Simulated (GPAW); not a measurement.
A computed O K-edge spectrum of one site in a crystal of Li, Mn and O, with its zero at a photon energy of about 525.1 eV (LDA puts this hole about 4 eV below PBE, itself good to a few eV). Method: GPAW, LDA + U, full core hole (charged cell) in a small cell, dipole transitions, broadening that rises with energy.

Energy from the lowest empty level; intensity scaled to a mean of 1 over the first 20 eV:

| E (eV) | intensity |
| --- | --- |
| -2.0 | 0.00 |
| -1.0 | 0.01 |
| 0.0 | 0.77 |
| 1.0 | 0.46 |
| 2.0 | 0.99 |
| 3.0 | 1.25 |
| 4.0 | 0.15 |
| 5.0 | 0.26 |
| 6.0 | 1.04 |
| 7.0 | 1.82 |
| 8.0 | 1.95 |
| 9.0 | 2.12 |
| 10.0 | 2.31 |
| 11.0 | 1.87 |
| 12.0 | 1.13 |
| 13.0 | 0.75 |
| 14.0 | 0.64 |
| 15.0 | 0.60 |
| 16.0 | 0.50 |
| 17.0 | 0.47 |
| 18.0 | 0.50 |
| 19.0 | 0.45 |
| 20.0 | 0.37 |
| 21.0 | 0.38 |
| 22.0 | 0.46 |
| 23.0 | 0.55 |
| 24.0 | 0.62 |
| 25.0 | 0.67 |
| 26.0 | 0.77 |
| 27.0 | 0.96 |
| 28.0 | 1.21 |
| 29.0 | 1.37 |
| 30.0 | 1.37 |
| 31.0 | 1.23 |
| 32.0 | 1.04 |

**Question.** What surroundings does the absorber have?

A K edge sees empty p states; the first features are O p mixed into the empty d states of the Mn neighbours, and the broad ones above probably into the cations' higher empty bands. It is atom 3 of LiMnO2 (C2/m), with 2 Mn at 1.92 Å, 2 Li at 2.09 Å, 1 Li at 2.26 Å and 1 Mn at 2.33 Å (distorted octahedral, site symmetry m). Its main maxima below 24 eV lie at 0.3 eV (0.96), 2.8 eV (1.29) and 10.1 eV (2.31). A near-edge spectrum doesn't fix the structure by itself; it is matched against candidates. The hole lies in one spin channel, while the script sums the empty states of both and takes the lower zero; where the two channels are split, this blurs and shifts the curve. The spins start antiferromagnetically in a simple order, which needn't be the measured one; gap and edge can depend on it. The holes are only 5.0 Å apart, so the shape is probably not converged with cell size; no larger cell was run here. The mesh is coarse (0.44 Å⁻¹ between points), so small maxima may be mesh ripples. The structure is a computed Materials Project entry and may be a hypothetical form.

Run times and hardware (GPAW, LDA+U, spin-polarised, LiMnO2, cutoff 500 eV), all on 2 MPI ranks of Arm Neoverse V2, shared host:

| run | atoms | k-mesh | spectrum's k-mesh | empty bands | core hole | wall time |
| --- | --- | --- | --- | --- | --- | --- |
| SCF | 8 | 3×5×5 | – | – | – | 54 s |
| core-level spectrum | 16 | 3×2×2 | 3×3×3 | 110 | FCH | 4.7 min |

[Hosts, paths, dates, database ids (printed as entryN), source tags and the programs' standing remarks are cut or masked in the printed files.]

[Lists of maxima count a maximum above −3 eV only where it reaches 4 % of the highest in the window and stands out from its surroundings by 2 % of it (1.5 % where it reaches 55 %); shoulders and weaker maxima are passed over, and of the rest the first, up to two pre-edge ones and the few strongest are named.]
